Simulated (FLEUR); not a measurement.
# CaMn2As2: cost and accuracy of all numerical settings together, part 3 of 3

Wanted: the cheapest choice of all numerical settings together that holds the magnetic results of CaMn2As2.

FLEUR MaX-R8.1; PBE; all-electron FLAPW, Dirac cores, scalar-relativistic bands.

So far, largest spin moment in the muffin-tin sphere (μB): step 2 (rung 1 (Kmax 2.4 1/bohr, mesh 4×4×2), start ferro ++) 2.76; step 4 (rung 2 (Kmax 2.95 1/bohr, mesh 6×6×6), start ferro ++) 2.67; step 5 (rung 2 (Kmax 2.95 1/bohr, mesh 6×6×6), start antiferro +-) 3.31; step 6 (rung 3 (Kmax 3.69 1/bohr, mesh 8×8×4), start ferro ++) 2.68; step 7 (rung 3 (Kmax 3.69 1/bohr, mesh 8×8×4), start antiferro +-) 3.36.

### 8. Rung 4 (Kmax 4.25 1/bohr, mesh 10×10×6), start ferro ++

The k list default-1 (kpts.xml, not shown) is a Γ-centred 10×10×6 mesh.

File inp.xml:

```
<?xml version="1.0" encoding="UTF-8" standalone="no"?>
<fleurInput fleurInputVersion="0.39">
   <comment>
      CaMn2As2
   </comment>
   <calculationSetup>
      <cutoffs Kmax="4.25" Gmax="12.8" GmaxXC="12.8" numbands="0"/>
      <scfLoop itmax="90" minDistance="0.00002" maxIterBroyd="15" imix="Anderson" alpha="0.05" precondParam="0.0" spinf="2.0" sdNocoIR="T"/>
      <coreElectrons ctail="T" frcor="F" kcrel="0" coretail_lmax="0"/>
      <xcFunctional name="pbe" relativisticCorrections="F"/>
      <magnetism jspins="2"/>
      <soc l_soc="F" theta="0.0" phi="0.0" spav="F"/>
      <expertModes spex="0" secvar="F"/>
      <geometryOptimization l_f="F" forcealpha="1.0" forcemix="BFGS" epsdisp="0.00001" epsforce="0.00001"/>
      <ldaU l_linMix="F" mixParam="0.05" spinf="1.0"/>
   </calculationSetup>
   <cell>
      <bzIntegration valenceElectrons="70.0" mode="hist" fermiSmearingEnergy="0.00293995">
         <kPointListSelection listName="default-1"/>
         <xi:include xmlns:xi="http://www.w3.org/2001/XInclude" href="kpts.xml"> </xi:include>
      </bzIntegration>
      <xi:include xmlns:xi="http://www.w3.org/2001/XInclude" href="sym.xml"> </xi:include>
      <bulkLattice scale="1.0">
         <bravaisMatrix>
            <row-1>    7.5595426828929027     0.0000000000566918     0.0000000000000000</row-1>
            <row-2>   -3.7797713414936944     6.5467560043468911     0.0000000000000000</row-2>
            <row-3>    0.0000000000000000     0.0000000000000000    13.2196452450536608</row-3>
         </bravaisMatrix>
      </bulkLattice>
   </cell>
   <atomSpecies>
      <species name="Calcium (Ca)" element="Ca" atomicNumber="20">
         <mtSphere radius="2.8" gridPoints="925" logIncrement="0.013"/>
         <atomicCutoffs lmax="10" lnonsphr="8"/>
         <electronConfig flipSpins="F">
            <coreConfig>(1s1/2) (2s1/2) (2p1/2) (2p3/2)</coreConfig>
            <valenceConfig>(3s1/2) (3p1/2) (3p3/2) (4s1/2)</valenceConfig>
         </electronConfig>
         <energyParameters s="4" p="4" d="3" f="4"/>
         <lo type="SCLO" l="0" n="3" eDeriv="0"/>
         <lo type="SCLO" l="1" n="3" eDeriv="0"/>
      </species>
      <species name="Manganese 3.502" element="Mn" atomicNumber="25">
         <mtSphere radius="2.22" gridPoints="735" logIncrement="0.016"/>
         <atomicCutoffs lmax="10" lnonsphr="8"/>
         <electronConfig flipSpins="F">
            <coreConfig>(1s1/2) (2s1/2) (2p1/2) (2p3/2)</coreConfig>
            <valenceConfig>(3s1/2) (3p1/2) (3p3/2) (4s1/2) (3d3/2) (3d5/2)</valenceConfig>
            <stateOccupation state="(3d3/2)" spinUp="1.251" spinDown="0.749"/>
            <stateOccupation state="(3d5/2)" spinUp="3.0" spinDown="0.0"/>
         </electronConfig>
         <energyParameters s="4" p="4" d="3" f="4"/>
         <lo type="SCLO" l="0" n="3" eDeriv="0"/>
         <lo type="SCLO" l="1" n="3" eDeriv="0"/>
      </species>
      <species name="Arsenic (As)" element="As" atomicNumber="33">
         <mtSphere radius="2.22" gridPoints="735" logIncrement="0.017"/>
         <atomicCutoffs lmax="10" lnonsphr="8"/>
         <electronConfig flipSpins="F">
            <coreConfig>(1s1/2) (2s1/2) (2p1/2) (2p3/2) (3s1/2) (3p1/2) (3p3/2)</coreConfig>
            <valenceConfig>(4s1/2) (3d3/2) (3d5/2) (4p1/2) (4p3/2)</valenceConfig>
            <stateOccupation state="(4p1/2)" spinUp="0.500000" spinDown="0.500000"/>
            <stateOccupation state="(4p3/2)" spinUp="1.000000" spinDown="1.000000"/>
         </electronConfig>
         <energyParameters s="4" p="4" d="3" f="4"/>
      </species>
   </atomSpecies>
   <atomGroups>
      <atomGroup species="Calcium (Ca)">
         <relPos label="                   1">.0000000000 .0000000000 .0000000000</relPos>
         <force calculate="T" relaxXYZ="TTT"/>
      </atomGroup>
      <atomGroup species="Manganese 3.502">
         <relPos label="                   2">1.000/3.000 -1.000/3.000 -.3841310000</relPos>
         <relPos label="                   3">-1.000/3.000 1.000/3.000 .3841310000</relPos>
         <force calculate="T" relaxXYZ="TTT"/>
      </atomGroup>
      <atomGroup species="Arsenic (As)">
         <relPos label="                   4">-1.000/3.000 1.000/3.000 -.2709010000</relPos>
         <relPos label="                   5">1.000/3.000 -1.000/3.000 .2709010000</relPos>
         <force calculate="T" relaxXYZ="TTT"/>
      </atomGroup>
   </atomGroups>
   <output dos="F" band="F" slice="F">
      <bandDOS minEnergy="-.5*Htr" maxEnergy="0.5*Htr" sigma="0.015" storeEVData="T"/>
      <plotting iplot="0" polar="F">
         <plot TwoD="T" vec1="  1.0  0.0  0.0" vec2="  0.0  1.0  0.0" vec3="  0.0  0.0  1.0" zero="  0.0  0.0  0.0" file="plot"/>
      </plotting>
      <moessbauerParams electricFieldGradient="F" isomerShift="F" coreHyperfine="F" valenceHyperfine="F"/>
   </output>
</fleurInput>
```

File crystal.txt:

```
CaMn2As2
&input film=F cartesian=F /
4.00033771269  0.00000000003  0.00000000000
-2.00016885637  3.46439408289  0.00000000000
0.00000000000  0.00000000000  6.99553500000
1.8897261246
1.0 1.0 1.0

5
20 0.00000000000  0.00000000000  0.00000000000
25 0.33333333333  0.66666666667  0.61586900000 : 3.502
25 0.66666666667  0.33333333333  0.38413100000 : 3.502
33 0.66666666667  0.33333333333  0.72909900000
33 0.33333333333  0.66666666667  0.27090100000

&kpt div1=10 div2=10 div3=6 gamma=T /
```

Launch:

```console
OMP_NUM_THREADS=1 inpgen -f crystal.txt > inpgen.log  # inp.xml is then edited as shown
OMP_NUM_THREADS=1 mpirun -n 4 fleur_MPI > fleur.log
```

The log of the run:

```text
[banner, memory and clock lines left out]
Welcome to FLEUR        (www.flapw.de)
      MaX-Release 8.1          (www.max-centre.eu)

 ========== k-point set info ==========
 Selected k-point list: default-1
 k-point list type: mesh
 10 x 10 x 6
 Number of k points: 72

 [... set-up left out ...]
 Iteration:     1   Distance:      10.11606171 me/bohr^3
 Iteration:     2   Distance:       7.52517483 me/bohr^3
 Iteration:     3   Distance:       6.12516669 me/bohr^3
 Iteration:     4   Distance:       4.01755216 me/bohr^3
 Iteration:     5   Distance:       2.28160611 me/bohr^3
[...]
<sumOfEigenvalues value="    -4346.4069262226">
               <coreElectrons value="-4295.9639498856"/>
               <valenceElectrons value="-50.4429763370"/>
            </sumOfEigenvalues>
         [... left out ...]
            <freeEnergy value="-7519.9686935643"/>
            <extrapolationTo0K value="-7519.9672380335"/>
         </totalEnergy>
         <densityConvergence units="me/bohr^3">
            <chargeDensity spin="1" distance="0.0000056910"/>
            <chargeDensity spin="2" distance="0.0000086148"/>
            <overallChargeDensity distance="0.0000057448"/>
            <spinDensity distance="0.0000134239"/>
         </densityConvergence>
      </iteration>
```

Wall time 5.2 min (4 MPI ranks of Intel Xeon 6975P-C (Granite Rapids), shared host); peak memory 0.51 GiB.

Numbers from this step:

| Quantity | Value |
| --- | --- |
| free energy | -204628.7727 eV |
| program's band gap on this mesh (in a metal only a level spacing) | 5.67e-4 eV |
| magnetization | 5.508 μB |
| final state | ferromagnetic, with opposed induced moments |
| largest moment | 2.687 μB |

The largest moment moves by +0.01 μB from rung 3, at 4.8 times its CPU time.

### 9. Rung 4 (Kmax 4.25 1/bohr, mesh 10×10×6), start antiferro +-

Changes to inp.xml since step 8:

```diff
@@ -55,2 +55,15 @@
       </species>
+      <species name="Manganese -3.502" element="Mn" atomicNumber="25">
+         <mtSphere radius="2.22" gridPoints="735" logIncrement="0.016"/>
+         <atomicCutoffs lmax="10" lnonsphr="8"/>
+         <electronConfig flipSpins="F">
+            <coreConfig>(1s1/2) (2s1/2) (2p1/2) (2p3/2)</coreConfig>
+            <valenceConfig>(3s1/2) (3p1/2) (3p3/2) (4s1/2) (3d3/2) (3d5/2)</valenceConfig>
+            <stateOccupation state="(3d3/2)" spinUp="0.749" spinDown="1.251"/>
+            <stateOccupation state="(3d5/2)" spinUp="0.0" spinDown="3.0"/>
+         </electronConfig>
+         <energyParameters s="4" p="4" d="3" f="4"/>
+         <lo type="SCLO" l="0" n="3" eDeriv="0"/>
+         <lo type="SCLO" l="1" n="3" eDeriv="0"/>
+      </species>
       <species name="Arsenic (As)" element="As" atomicNumber="33">
@@ -74,2 +87,5 @@
          <relPos label="                   2">1.000/3.000 -1.000/3.000 -.3841310000</relPos>
+         <force calculate="T" relaxXYZ="TTT"/>
+      </atomGroup>
+      <atomGroup species="Manganese -3.502">
          <relPos label="                   3">-1.000/3.000 1.000/3.000 .3841310000</relPos>
@@ -79,2 +95,5 @@
          <relPos label="                   4">-1.000/3.000 1.000/3.000 -.2709010000</relPos>
+         <force calculate="T" relaxXYZ="TTT"/>
+      </atomGroup>
+      <atomGroup species="Arsenic (As)">
          <relPos label="                   5">1.000/3.000 -1.000/3.000 .2709010000</relPos>
```

Changes to crystal.txt since step 8:

```diff
@@ -11,3 +11,3 @@
 25 0.33333333333  0.66666666667  0.61586900000 : 3.502
-25 0.66666666667  0.33333333333  0.38413100000 : 3.502
+25 0.66666666667  0.33333333333  0.38413100000 : -3.502
 33 0.66666666667  0.33333333333  0.72909900000
```

The log of the run:

```text
[banner, memory and clock lines left out]
Welcome to FLEUR        (www.flapw.de)
      MaX-Release 8.1          (www.max-centre.eu)

 ========== k-point set info ==========
 Selected k-point list: default-1
 k-point list type: mesh
 10 x 10 x 6
 Number of k points: 72

 [... set-up left out ...]
 Iteration:     1   Distance:       8.48891120 me/bohr^3
 Iteration:     2   Distance:       6.02913266 me/bohr^3
 Iteration:     3   Distance:       4.81802294 me/bohr^3
 Iteration:     4   Distance:       2.83748759 me/bohr^3
 Iteration:     5   Distance:       1.77264492 me/bohr^3
[...]
<sumOfEigenvalues value="    -4346.0589988856">
               <coreElectrons value="-4295.6301251799"/>
               <valenceElectrons value="-50.4288737057"/>
            </sumOfEigenvalues>
         [... left out ...]
            <freeEnergy value="-7519.9875777886"/>
            <extrapolationTo0K value="-7519.9867297990"/>
         </totalEnergy>
         <densityConvergence units="me/bohr^3">
            <chargeDensity spin="1" distance="0.0000047001"/>
            <chargeDensity spin="2" distance="0.0000047004"/>
            <overallChargeDensity distance="0.0000068851"/>
            <spinDensity distance="0.0000064004"/>
         </densityConvergence>
      </iteration>
```

Wall time 9.3 min (4 MPI ranks); peak memory 0.69 GiB.

Numbers from this step:

```
free energy                                                       : -204629.2865 eV
program's band gap on this mesh (in a metal only a level spacing) : 1.00e-10 eV
magnetization                                                     : 0 μB
final state                                                       : antiferromagnetic
largest moment                                                    : 3.355 μB
```

This start lies -256.9 meV a seeded atom from the first, a change of +6.9 meV since rung 3; its largest moment is 3.36 μB.

### 10. The rungs together

Ladder, by row:

```
rung  Kmax (1/bohr)     mesh  lmax, lnonsphr  state from the first start  state from the second start  second less first (meV a seeded atom)  moment, first (μB)  moment, second (μB)  CPU time (s), all starts
   1            2.4    4x4x2            6, 4               ferromagnetic            antiferromagnetic                                 -262.3               2.761                3.039                     67.42
   2           2.95    6x6x6            6, 6               ferromagnetic            antiferromagnetic                                   -283               2.673                3.307                     197.1
   3           3.69    8x8x4            8, 6               ferromagnetic            antiferromagnetic                                 -263.8               2.677                3.361                     668.6
   4           4.25  10x10x6           10, 8               ferromagnetic            antiferromagnetic                                 -256.9               2.687                3.355                      3457
```

### 11. What came out

```yaml
range_of_the_moment_in_the_table_second_start: 3.04 to 3.36 μB
range_of_cpu_time: 67 s to 58 min
range_of_the_energy_difference: -283 to -257 meV a seeded atom
first_rung_from_which_all_stay_within_13_mev_of_the_last_moments_within_0p06_mu_b: 3
```

From rung 3 on the result stays within 6.9 meV of the last rung, inside the margin of 13 meV (5 % of the last value, 2 meV at least; moments within 0.06 μB), at 19 % of the last rung's cost. The second start ends lower on every rung, so the sign of the difference is steady; whether functional and cell give the true order is another matter. Differences are of free energies, so a wide smearing enters them.

[Logs and program files are shortened in this print: banners, set-up blocks, solver, clock and traceback lines can be left out without a mark of their own.]

[Logs are printed without paths, hosts, clocks, repeated set-up lines and the standing remarks that a program may print on its own settings, such as how far it seeks lower states.]

[Hosts, paths, dates, database ids (printed as entryN), source tags and the programs' standing remarks are cut or masked in the printed files.]

[Where a cell is said to come from a database of computed structures, the database is the Materials Project.]
